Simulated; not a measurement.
Computed results, one entry a study.

### Ca3WO6 (R-3) as a reference phase

It takes space group R-3 (No. 148, trigonal). The conventional cell has a = 9.315 Å, b = 9.315 Å, c = 10.926 Å, α = 90.00°, β = 90.00°, γ = 120.00°. Nearest to Ca lie 6 O at 2.28 to 2.43 Å. W has 6 O at 1.93 Å nearest. Nearest to O lie 1 W at 1.93 Å and 3 Ca at 2.28 to 2.43 Å. Nearest to O lie 1 W at 1.93 Å and 3 Ca at 2.29 to 2.35 Å. Farther neighbours and most contacts between anions are not listed.

| Item | Value |
| --- | --- |
| method | plane-wave PAW DFT, PBEsol; relaxation of a reference phase for chemical potentials; PAW set soft_1 |
| program | unnamed code |
| settings | cutoff 420 eV, 4×4×4 k-mesh, smearing width 0.01 eV, PAW set soft 1 |
| cost | 1 run, 14 min in all on 4 threads of Arm Neoverse N1, shared host (the runs of this entry) |
| formation energy from Ca (fcc), W (bcc) and O (O2 molecule) | -2.907 eV/atom |
| volume per atom, start and end | 13.98 and 13.68 Å³ |
| cell vectors at the end, lengths | 6.495, 6.495, 6.495 Å |

The cell shrank by 2.1 % in volume. From the first step to the last the energy fell by 0.050 eV, across changes of basis, and the largest move was 0.009 Å (O17 and 5 other atoms alike).

[Hosts, paths, dates, database ids (printed as entryN), source tags and the programs' standing remarks are cut or masked in the printed files.]
